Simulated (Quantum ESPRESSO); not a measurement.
# ZrO2 (Cubic zirconia): phonons by level of theory

Aim: how far do the phonons of ZrO2 (Cubic zirconia) hang on the functional and the potentials?

Method: DFT LDA, scalar-relativistic, plane waves, PseudoDojo norm-conserving pseudopotentials, in Quantum ESPRESSO 7.5.

Most raw output is cut from this account.

The database entry behind the starting cell differs from later determinations by our own check (about 0.5 % short), so it need not match the best structure at ambient conditions.

### Step 1. Starting point

Symmetry: Fm-3m, No. 225, cubic system. Conventional cell: a = 5.070 Å, b = 5.070 Å, c = 5.070 Å, α = 90.00°, β = 90.00°, γ = 90.00°. Nearest to Zr lie 8 O at 2.20 Å. Nearest to O lie 4 Zr at 2.20 Å. Farther neighbours and most contacts between anions are not listed.

Coordinates:

```cif
data_structure
_symmetry_space_group_name_H-M 'Fm-3m'
_symmetry_Int_Tables_number 225
_cell_length_a 5.0700
_cell_length_b 5.0700
_cell_length_c 5.0700
_cell_angle_alpha 90.000
_cell_angle_beta 90.000
_cell_angle_gamma 90.000
_cell_volume 130.32
loop_
_atom_site_label
_atom_site_type_symbol
_atom_site_symmetry_multiplicity
_atom_site_Wyckoff_symbol
_atom_site_fract_x
_atom_site_fract_y
_atom_site_fract_z
_atom_site_occupancy
Zr1 Zr 4 a 0.00000 0.00000 0.00000 1
O1 O 8 c 0.75000 0.25000 0.75000 1
```

### Step 2. A probe with smearing

Before anything dear is run, a loose run with smearing shows whether this is a metal and how far the cell is from rest.

probe.in

```
 &control
    calculation='scf',
    prefix='x',
    outdir='./tmp',
    pseudo_dir='./pseudo',
    tprnfor=.true.,
    tstress=.true.,
    verbosity='high',
 /
 &system
    ibrav=2,
    celldm(1)=9.58091145,
    nat=3,
    ntyp=2,
    ecutwfc=84.0,
    occupations='smearing',
    smearing='gaussian',
    degauss=0.01,
 /
 &electrons
    conv_thr=1.0d-07,
    mixing_beta=0.7,
    electron_maxstep=100,
 /
ATOMIC_SPECIES
 Zr     91.2240  Zr.upf
 O      15.9990  O.upf
ATOMIC_POSITIONS crystal
 Zr     0.000000000   0.000000000   0.000000000
 O      0.750000000   0.750000000   0.750000000
 O      0.250000000   0.250000000   0.250000000
K_POINTS automatic
 6 6 6 0 0 0
```

The run is started by

```sh
OMP_NUM_THREADS=1 mpirun -n 4 pw.x -nk 4 -in probe.in > probe.out
```

Run time: 3.4 s. Hardware: 4 MPI ranks of Intel Xeon 6975P-C (Granite Rapids), shared host; 13 s of CPU time.

This step gave:

```yaml
volume_per_atom: 10.86 Å³
pressure: -7.007 GPa
gap_on_the_k_mesh: 3.286 eV
```

A gap of 3.3 eV opens on this mesh, so the crystal is taken as an insulator; the start stands at -7.0 GPa.

### Step 3. Relaxation

The relaxation runs at a cutoff a fifth above that of the response, since stress converges more slowly with the basis than frequencies do. Forces and stress are brought to rest with tight thresholds.

relax.in

```
 &control
    calculation='vc-relax',
    prefix='x',
    outdir='./tmp',
    pseudo_dir='./pseudo',
    tprnfor=.true.,
    tstress=.true.,
    forc_conv_thr=2.0d-05,
    etot_conv_thr=1.0d-07,
    nstep=40,
 /
 &system
    ibrav=2,
    celldm(1)=9.58091145,
    nat=3,
    ntyp=2,
    ecutwfc=101,
    occupations='fixed',
    nbnd=14,
 /
 &electrons
    conv_thr=1.0d-11,
    mixing_beta=0.7,
    electron_maxstep=100,
 /
 &ions
 /
 &cell
    press_conv_thr=0.2,
 /
ATOMIC_SPECIES
 Zr     91.2240  Zr.upf
 O      15.9990  O.upf
ATOMIC_POSITIONS crystal
 Zr     0.000000000   0.000000000   0.000000000
 O      0.750000000   0.750000000   0.750000000
 O      0.250000000   0.250000000   0.250000000
K_POINTS automatic
 8 8 8 0 0 0
```

The run is started by

```sh
OMP_NUM_THREADS=1 mpirun -n 4 pw.x -nk 4 -in relax.in > relax.out
```

It took 32 s on 4 MPI ranks.

The steps of the relaxation:

```tsv
step	energy less that of the first step (eV)	largest force (eV/Å)	pressure (GPa)	volume (Å³)
1	0.0000	0.0000	-6.96	32.58
2	-0.0174	0.0000	2.35	31.44
3	-0.0194	0.0000	-0.10	31.72
4	-0.0194	0.0000	0.00	31.71
5	-0.0194	0.0000	0.00	31.71
6	-0.0194	0.0000	0.00	31.71
```

```tsv
conventional cell, symmetrised	before	after	change
a (Å)	5.070	5.024	-0.9 %
b (Å)	5.070	5.024	-0.9 %
c (Å)	5.070	5.024	-0.9 %
volume (Å³/atom)	10.86	10.57	-2.7 %
```

Final coordinates:

```
CELL_PARAMETERS angstrom
-2.51215 0.00000 2.51215
0.00000 2.51215 2.51215
-2.51215 2.51215 0.00000
ATOMIC_POSITIONS crystal
Zr 0.00000 0.00000 0.00000
O 0.75000 0.75000 0.75000
O 0.25000 0.25000 0.25000
```

The last row of the table of steps is pw.x's closing run on a basis chosen anew for the final cell, so its energy can jump.

This step gave:

```yaml
volume_per_atom: 10.57 Å³
pressure: 0.001 GPa
gap_on_the_k_mesh: 3.358 eV
```

The volume changes by -2.7 % from the cell with which this run began.

### Step 4. Ground state

The response is built on this ground state, so it is converged far tighter than an energy would need. With a gap, occupations are fixed, which also allows the response to an electric field.

scf.in

```
 &control
    calculation='scf',
    prefix='x',
    outdir='./tmp',
    pseudo_dir='./pseudo',
    tprnfor=.true.,
    tstress=.true.,
 /
 &system
    ibrav=2,
    celldm(1)=9.49455726,
    nat=3,
    ntyp=2,
    ecutwfc=84.0,
    occupations='fixed',
    nbnd=14,
 /
 &electrons
    conv_thr=1.0d-12,
    mixing_beta=0.7,
    electron_maxstep=100,
 /
ATOMIC_SPECIES
 Zr     91.2240  Zr.upf
 O      15.9990  O.upf
ATOMIC_POSITIONS crystal
 Zr     0.000000000   0.000000000   0.000000000
 O      0.750000000   0.750000000   0.750000000
 O      0.250000000   0.250000000   0.250000000
K_POINTS automatic
 8 8 8 0 0 0
```

The run is started by

```sh
OMP_NUM_THREADS=1 mpirun -n 4 pw.x -nk 4 -in scf.in > scf.out
```

Elapsed: 5.9 s, on 4 MPI ranks; 23 s of CPU time.

Read from the output:

```
pressure : -0.04300 GPa
```

The cell stands at -0.043 GPa, close enough for phonons.

### Step 5. Linear response at Γ

At q = 0 one unit cell holds all displacements; symmetry groups them into irreducible representations that are solved one by one. The response to a field gives ε∞ and the Born charges, which polar modes need.

ph.in

```
phonons
 &inputph
    prefix='x',
    outdir='./tmp',
    fildyn='g.dyn',
    tr2_ph=1.0d-18,
    epsil=.true.,
 /
0.000000000000 0.000000000000 0.000000000000
```

The run is started by

```sh
OMP_NUM_THREADS=1 mpirun -n 4 ph.x -nk 4 -in ph.in > ph.out
```

The job ended after 1.7 min (4 MPI ranks).

Read from the output:

```
miss of the charge sum rule                                       : 2.10e-4 e
largest acoustic frequency at the zone centre before the sum rule : 1.3 cm⁻¹
highest optical zone-centre mode (no LO-TO term)                  : 582.8 cm⁻¹
lowest optical zone-centre mode                                   : 265 cm⁻¹
mean high-frequency dielectric constant                           : 5.770
largest Born charge in size (third of the trace)                  : 5.742 e
```

Born charge (rows field, columns displacement), before the sum rule (e), principal values of the symmetric part by kind of site:

```tsv
atom	atoms with these values	low	middle	high	mean
Zr1	1	5.74	5.74	5.74	5.74
O2	2	-2.87	-2.87	-2.87	-2.87
```

In full for O2:

```
-2.87  0.00  0.00
 0.00 -2.87  0.00
 0.00  0.00 -2.87
```

High-frequency dielectric tensor:

```
5.77 0.00 0.00
0.00 5.77 0.00
0.00 0.00 5.77
```

The acoustic modes at Γ come out as far as 1.3 cm⁻¹ from zero, where they should vanish, a small numerical error; the Born charges miss their sum rule by 2.1e-4 e, which is good.

### Step 6. Zone-centre analysis

A rigid shift of the crystal must cost nothing, but grids and finite bases break this; the acoustic sum rule is imposed before the matrix is diagonalised again. With Born charges the intensities follow, and the static dielectric tensor.

dynmat.in

```
 &input
    fildyn='g.dyn',
    asr='simple',
    fileig='dynmat.eig',
    lperm=.true.,
 /
```

The run is started by

```sh
dynmat.x -in dynmat.in > dynmat.out
```

It took 0.63 s on 1 thread.

Read from the output:

```
lowest optical zone-centre mode : 265.0 cm⁻¹
mean static dielectric constant : 36.53
```

Unit eigenvectors of the mass-weighted matrix after the sum rule; no LO-TO term. Modes at Γ, with each element's share of the kinetic energy:

```tsv
mode	frequency (cm⁻¹)	symmetry	Zr %	O %
1	0.0	acoustic	74	26
2	0.0	acoustic	74	26
3	0.0	acoustic	74	26
4	265.0	T1u	26	74
5	265.0	T1u	26	74
6	265.0	T1u	26	74
7	582.8	T2g	0	100
8	582.8	T2g	0	100
9	582.8	T2g	0	100
```

Displacements in mode 5 (265.0 cm⁻¹), the largest set to 1:
```
Zr1  0.03 -0.35  0.16
O2  -0.08  1.00 -0.45
O3  -0.08  1.00 -0.45
```

Displacements in mode 9 (582.8 cm⁻¹), the largest set to 1:
```
Zr1  0.00  0.00  0.00
O2   0.00  0.00  1.00
O3   0.00  0.00 -1.00
```

Degenerate modes summed, no LO-TO term. Infrared lines, with heights relative to the strongest:

```tsv
position (cm⁻¹)	lines merged	label	IR intensity, relative
265	3	T1u	100
583	3	T2g	0.0
```

Static dielectric tensor (ions relaxed, fixed cell):

```
36.53  0.00  0.00
 0.00 36.53  0.00
 0.00  0.00 36.53
```

The rule moves no optical mode by more than 0.1 cm⁻¹.

### Step 7. Modes along a direction of q (1 0 0)

A longitudinal polar mode sets up a macroscopic field that stiffens it; the term hangs on the direction from which q goes to zero.

dynmat.in

```
 &input
    fildyn='g.dyn',
    asr='simple',
    fileig='dynmat.eig',
    q(1)=1.0,
    q(2)=0.0,
    q(3)=0.0,
 /
```

The run is started by

```sh
dynmat.x -in dynmat.in > dynmat.out
```

Elapsed: 0.64 s, on 1 thread.

Numbers from this step:

```yaml
highest_mode_moved_by_the_lo_to_term: 666.7 cm⁻¹
```

Zone-centre frequencies as printed; negative means imaginary. Modes:

```tsv
mode	frequency (cm⁻¹)
1	0
2	0
3	0
4	265
5	265
6	582.8
7	582.8
8	582.8
9	666.7
```

The field moves one mode, from 265 to 667 cm⁻¹; the others stay.

### Step 8. Relaxation, PBE, PseudoDojo NC

Each level has its own equilibrium cell, and frequencies belong to that cell.

The potential files change with the level, under the same file names as before.

This step: DFT PBE, scalar-relativistic, plane waves, PseudoDojo norm-conserving pseudopotentials (Quantum ESPRESSO 7.5).

relax.in, as its differences from that of step 3:

```diff
@@ -13,3 +13,3 @@
     ibrav=2,
-    celldm(1)=9.58091145,
+    celldm(1)=9.49455726,
     nat=3,
```

The run is started by

```sh
OMP_NUM_THREADS=1 mpirun -n 4 pw.x -nk 4 -in relax.in > relax.out
```

Wall time 40 s (4 MPI ranks).

Step by step:

```tsv
step	energy less that of the first step (eV)	largest force (eV/Å)	pressure (GPa)	volume (Å³)
1	0.0000	0.0000	13.88	31.71
2	-0.0634	0.0000	-3.97	34.00
3	-0.0707	0.0000	-0.34	33.47
4	-0.0708	0.0000	0.01	33.42
5	-0.0708	0.0000	0.00	33.42
6	-0.0709	0.0000	0.00	33.42
```

```tsv
conventional cell, symmetrised	before	after	change
a (Å)	5.024	5.113	+1.8 %
b (Å)	5.024	5.113	+1.8 %
c (Å)	5.024	5.113	+1.8 %
volume (Å³/atom)	10.57	11.14	+5.4 %
```

The relaxed structure:

```cif
data_structure
_symmetry_space_group_name_H-M 'P 1'
_symmetry_Int_Tables_number 1
_cell_length_a 3.6155
_cell_length_b 3.6155
_cell_length_c 3.6155
_cell_angle_alpha 60.000
_cell_angle_beta 60.000
_cell_angle_gamma 60.000
_cell_volume 33.42
loop_
_atom_site_label
_atom_site_type_symbol
_atom_site_fract_x
_atom_site_fract_y
_atom_site_fract_z
_atom_site_occupancy
Zr1 Zr 0.00000 0.00000 0.00000 1
O2 O 0.75000 0.75000 0.75000 1
O3 O 0.25000 0.25000 0.25000 1
```

Read from the output:

```
volume per atom   : 11.14 Å³
pressure          : -0.003000 GPa
gap on the k-mesh : 3.328 eV
```

The volume changes by +5.4 % from the cell with which this run began.

### Step 9. Ground state, PBE, PseudoDojo NC

scf.in, as its differences from that of step 4:

```diff
@@ -10,3 +10,3 @@
     ibrav=2,
-    celldm(1)=9.49455726,
+    celldm(1)=9.66231864,
     nat=3,
```

The run is started by

```sh
OMP_NUM_THREADS=1 mpirun -n 4 pw.x -nk 4 -in scf.in > scf.out
```

The job ended after 7.1 s (4 MPI ranks).

Numbers from this step:

| Quantity | Value |
| --- | --- |
| pressure | -0.04300 GPa |

### Step 10. Zone-centre response, PBE, PseudoDojo NC

It starts from a fresh copy of the ground state of step 9.

ph.in is that of step 5.

The run is started by

```sh
OMP_NUM_THREADS=1 mpirun -n 4 ph.x -nk 4 -in ph.in > ph.out
```

Wall time 93 s (4 MPI ranks); 6.2 min of CPU time.

Read from the output:

```yaml
miss_of_the_charge_sum_rule: 9.00e-5 e
largest_acoustic_frequency_at_the_zone_centre_before_the_sum_rule: 2.74 cm⁻¹
highest_optical_zone_centre_mode_no_lo_to_term: 550.5 cm⁻¹
lowest_optical_zone_centre_mode: 219.3 cm⁻¹
mean_high_frequency_dielectric_constant: 5.779
largest_born_charge_in_size_third_of_the_trace: 5.749 e
```

Born charge (rows field, columns displacement), before the sum rule (e), principal values of the symmetric part by kind of site:

```tsv
atom	atoms with these values	low	middle	high	mean
Zr1	1	5.75	5.75	5.75	5.75
O2	2	-2.87	-2.87	-2.87	-2.87
```

In full for Zr1:

```
5.75 0.00 0.00
0.00 5.75 0.00
0.00 0.00 5.75
```

The acoustic modes at Γ come out as far as 2.7 cm⁻¹ from zero, where they should vanish, a small numerical error; the Born charges miss their sum rule by 9.0e-5 e, which is good.

### Step 11. Modes with the sum rule, PBE, PseudoDojo NC

dynmat.in

```
 &input
    fildyn='g.dyn',
    asr='simple',
    fileig='dynmat.eig',
    lperm=.true.,
 /
```

The run is started by

```sh
dynmat.x -in dynmat.in > dynmat.out
```

The job ended after 0.69 s (1 thread).

This step gave:

* mean static dielectric constant: 48.51

Unit eigenvectors of the mass-weighted matrix after the sum rule; no LO-TO term. The modes at Γ (shares of kinetic energy by element, %):

```tsv
mode	frequency (cm⁻¹)	symmetry	Zr %	O %
1	0.0	acoustic	74	26
2	0.0	acoustic	74	26
3	0.0	acoustic	74	26
4	219.3	T1u	26	74
5	219.3	T1u	26	74
6	219.3	T1u	26	74
7	550.5	T2g	0	100
8	550.5	T2g	0	100
9	550.5	T2g	0	100
```

Displacements in mode 5 (219.3 cm⁻¹), the largest set to 1:
```
Zr1 -0.03 -0.02 -0.35
O2   0.09  0.06  1.00
O3   0.09  0.06  1.00
```

Displacements in mode 7 (550.5 cm⁻¹), the largest set to 1:
```
Zr1  0.00  0.00  0.00
O2   0.00  0.00  1.00
O3   0.00  0.00 -1.00
```

With PBE and PseudoDojo NC the highest optical mode lies at 550 cm⁻¹, -5.5 % from the first level, in a cell 5.4 % larger.

### Step 12. A frozen mode, PBE, PseudoDojo NC

The atoms are moved along one mode, by 0.015 Å at most in any Cartesian component, and the restoring forces give its frequency without the response code: a check of the response kernel of this functional.

frozen.in

```
 &control
    calculation='scf',
    prefix='x',
    outdir='./tmp',
    pseudo_dir='./pseudo',
    tprnfor=.true.,
 /
 &system
    ibrav=2,
    celldm(1)=9.66231864,
    nat=3,
    ntyp=2,
    ecutwfc=84.0,
    occupations='fixed',
    nbnd=14,
 /
 &electrons
    conv_thr=1.0d-11,
    mixing_beta=0.7,
    electron_maxstep=100,
 /
ATOMIC_SPECIES
 Zr     91.2240  Zr.upf
 O      15.9990  O.upf
ATOMIC_POSITIONS crystal
 Zr     0.000000000   0.000000000   0.000000000
 O      0.747235492   0.752764508   0.753102799
 O      0.252764508   0.247235492   0.246897201
K_POINTS automatic
 8 8 8 0 0 0
```

The run is started by

```sh
OMP_NUM_THREADS=1 mpirun -n 4 pw.x -nk 4 -in frozen.in > frozen.out
```

The job ended after 43 s (4 MPI ranks; 2.9 min of CPU time).

This step gave:

- gap on the k-mesh: 3.326 eV
- frequency from the forces: 550.7 cm⁻¹
- frequency from linear response: 550.5 cm⁻¹

The forces give 550.7 cm⁻¹ against 550.5 cm⁻¹ from linear response after the sum rule.

### Step 13. A frozen mode, PBE, PseudoDojo NC

frozen.in, as its differences from that of step 12:

```diff
@@ -25,5 +25,5 @@
 ATOMIC_POSITIONS crystal
- Zr     0.000000000   0.000000000   0.000000000
- O      0.747235492   0.752764508   0.753102799
- O      0.252764508   0.247235492   0.246897201
+ Zr     0.001120472  -0.000984842  -0.001073508
+ O      0.746806287   0.752807007   0.753060300
+ O      0.246806287   0.252807007   0.253060300
 K_POINTS automatic
```

Elapsed: 44 s, on 4 MPI ranks.

Read from the output:

* gap on the k-mesh: 3.327 eV
* frequency from the forces: 219.8 cm⁻¹
* frequency from linear response: 219.3 cm⁻¹

The forces give 219.8 cm⁻¹ against 219.3 cm⁻¹ from linear response after the sum rule.

### Step 14. Relaxation, optB88-vdW, GBRV ultrasoft

The potential files change with the level, under the same file names as before; they were made for another functional, which input_dft overrides.

This step: DFT optB88-vdW, scalar-relativistic, plane waves, GBRV ultrasoft pseudopotentials (Quantum ESPRESSO 7.5).

relax.in, as its differences from that of step 8:

```diff
@@ -16,3 +16,5 @@
     ntyp=2,
-    ecutwfc=101,
+    ecutwfc=54,
+    ecutrho=324.0,
+    input_dft='vdw-df-obk8',
     occupations='fixed',
```

The run is started by

```sh
OMP_NUM_THREADS=1 mpirun -n 4 pw.x -nk 4 -in relax.in > relax.out
```

Wall time 39 s (4 MPI ranks); 2.6 min of CPU time.

Step by step:

```tsv
step	energy less that of the first step (eV)	largest force (eV/Å)	pressure (GPa)	volume (Å³)
1	0.0000	0.0000	13.63	31.71
2	-0.0579	0.0000	-4.34	33.96
3	-0.0664	0.0000	-0.36	33.39
4	-0.0665	0.0000	0.01	33.34
5	-0.0665	0.0000	0.00	33.34
6	-0.0690	0.0000	0.01	33.34
```

```tsv
conventional cell, symmetrised	before	after	change
a (Å)	5.024	5.109	+1.7 %
b (Å)	5.024	5.109	+1.7 %
c (Å)	5.024	5.109	+1.7 %
volume (Å³/atom)	10.57	11.11	+5.1 %
```

Final coordinates:

```
CELL_PARAMETERS angstrom
-2.55455 0.00000 2.55455
0.00000 2.55455 2.55455
-2.55455 2.55455 0.00000
ATOMIC_POSITIONS crystal
Zr 0.00000 0.00000 0.00000
O 0.75000 0.75000 0.75000
O 0.25000 0.25000 0.25000
```

Read from the output:

| Quantity | Value |
| --- | --- |
| volume per atom | 11.11 Å³ |
| pressure | 0.015 GPa |
| gap on the k-mesh | 3.345 eV |

The volume changes by +5.1 % from the cell with which this run began.

### Step 15. Ground state, optB88-vdW, GBRV ultrasoft

scf.in, as its differences from that of step 9:

```diff
@@ -10,6 +10,8 @@
     ibrav=2,
-    celldm(1)=9.66231864,
+    celldm(1)=9.6548139,
     nat=3,
     ntyp=2,
-    ecutwfc=84.0,
+    ecutwfc=45.0,
+    ecutrho=270.0,
+    input_dft='vdw-df-obk8',
     occupations='fixed',
```

The run is started by

```sh
OMP_NUM_THREADS=1 mpirun -n 4 pw.x -nk 4 -in scf.in > scf.out
```

The job ended after 20 s (4 MPI ranks; 81 s of CPU time).

This step gave:

```
pressure : 0.1650 GPa
```

### Step 16. Linear response at Γ, optB88-vdW, GBRV ultrasoft

It starts from a fresh copy of the ground state of step 15.

ph.in is that of step 10.

The run is started by

```sh
OMP_NUM_THREADS=1 mpirun -n 4 ph.x -nk 4 -in ph.in > ph.out
```

Wall time 90 s (4 MPI ranks).

Numbers from this step:

- miss of the charge sum rule: 0.003970 e
- largest acoustic frequency at the zone centre before the sum rule: 16.35 cm⁻¹
- highest optical zone-centre mode (no LO-TO term): 561.9 cm⁻¹
- lowest optical zone-centre mode: 238.2 cm⁻¹
- mean high-frequency dielectric constant: 5.758
- largest Born charge in size (third of the trace): 5.744 e

Born charge (rows field, columns displacement), before the sum rule (e), principal values of the symmetric part by kind of site:

```tsv
atom	atoms with these values	low	middle	high	mean
Zr1	1	5.74	5.74	5.74	5.74
O2	2	-2.87	-2.87	-2.87	-2.87
```

In full for O2:

```
-2.87  0.00  0.00
 0.00 -2.87  0.00
 0.00  0.00 -2.87
```

The acoustic modes at Γ come out as far as 16.4 cm⁻¹ from zero, where they should vanish, a sizeable error of basis and grid or of the response kernel of this functional; the Born charges miss their sum rule by 0.0040 e, which is good.

### Step 17. Zone-centre analysis, optB88-vdW, GBRV ultrasoft

dynmat.in is that of step 11.

The run is started by

```sh
dynmat.x -in dynmat.in > dynmat.out
```

It took 0.7 s on 1 thread.

Numbers from this step:

* highest optical zone-centre mode (no LO-TO term): 561.2 cm⁻¹
* lowest optical zone-centre mode: 236.8 cm⁻¹
* mean static dielectric constant: 42.43

Unit eigenvectors of the mass-weighted matrix after the sum rule; no LO-TO term. Modes at Γ, with each element's share of the kinetic energy:

```tsv
mode	frequency (cm⁻¹)	symmetry	Zr %	O %
1	0.0	acoustic	74	26
2	0.0	acoustic	74	26
3	0.0	acoustic	74	26
4	236.8	T1u	26	74
5	236.8	T1u	26	74
6	236.8	T1u	26	74
7	561.2	T2g	0	100
8	561.2	T2g	0	100
9	561.2	T2g	0	100
```

With optB88-vdW and GBRV ultrasoft the highest optical mode lies at 561 cm⁻¹, -3.7 % from the first level, in a cell 5.1 % larger.

### Step 18. A frozen mode, optB88-vdW, GBRV ultrasoft

frozen.in

```
 &control
    calculation='scf',
    prefix='x',
    outdir='./tmp',
    pseudo_dir='./pseudo',
    tprnfor=.true.,
 /
 &system
    ibrav=2,
    celldm(1)=9.6548139,
    nat=3,
    ntyp=2,
    ecutwfc=45.0,
    ecutrho=270.0,
    input_dft='vdw-df-obk8',
    occupations='fixed',
    nbnd=14,
 /
 &electrons
    conv_thr=1.0d-11,
    mixing_beta=0.7,
    electron_maxstep=100,
 /
ATOMIC_SPECIES
 Zr     91.2240  Zr.upf
 O      15.9990  O.upf
ATOMIC_POSITIONS crystal
 Zr     0.000000000   0.000000000   0.000000000
 O      0.747003438   0.752996562   0.752875305
 O      0.252996562   0.247003438   0.247124695
K_POINTS automatic
 8 8 8 0 0 0
```

The run is started by

```sh
OMP_NUM_THREADS=1 mpirun -n 4 pw.x -nk 4 -in frozen.in > frozen.out
```

It took 35 s on 4 MPI ranks; 2.3 min of CPU time.

This step gave:

```
gap on the k-mesh              : 3.342 eV
frequency from the forces      : 561.5 cm⁻¹
frequency from linear response : 561.2 cm⁻¹
```

The forces give 561.5 cm⁻¹ against 561.2 cm⁻¹ from linear response after the sum rule and 561.9 cm⁻¹ before it.

(Part 1 of 2 ends here.)

[Host names and launcher messages were left out of these logs when they were recorded.]

[Logs are printed without paths, hosts, clocks, repeated set-up lines and the standing remarks that a program may print on its own settings, such as how far it seeks lower states.]

[Hosts, paths, dates, database ids (printed as entryN), source tags and the programs' standing remarks are cut or masked in the printed files.]
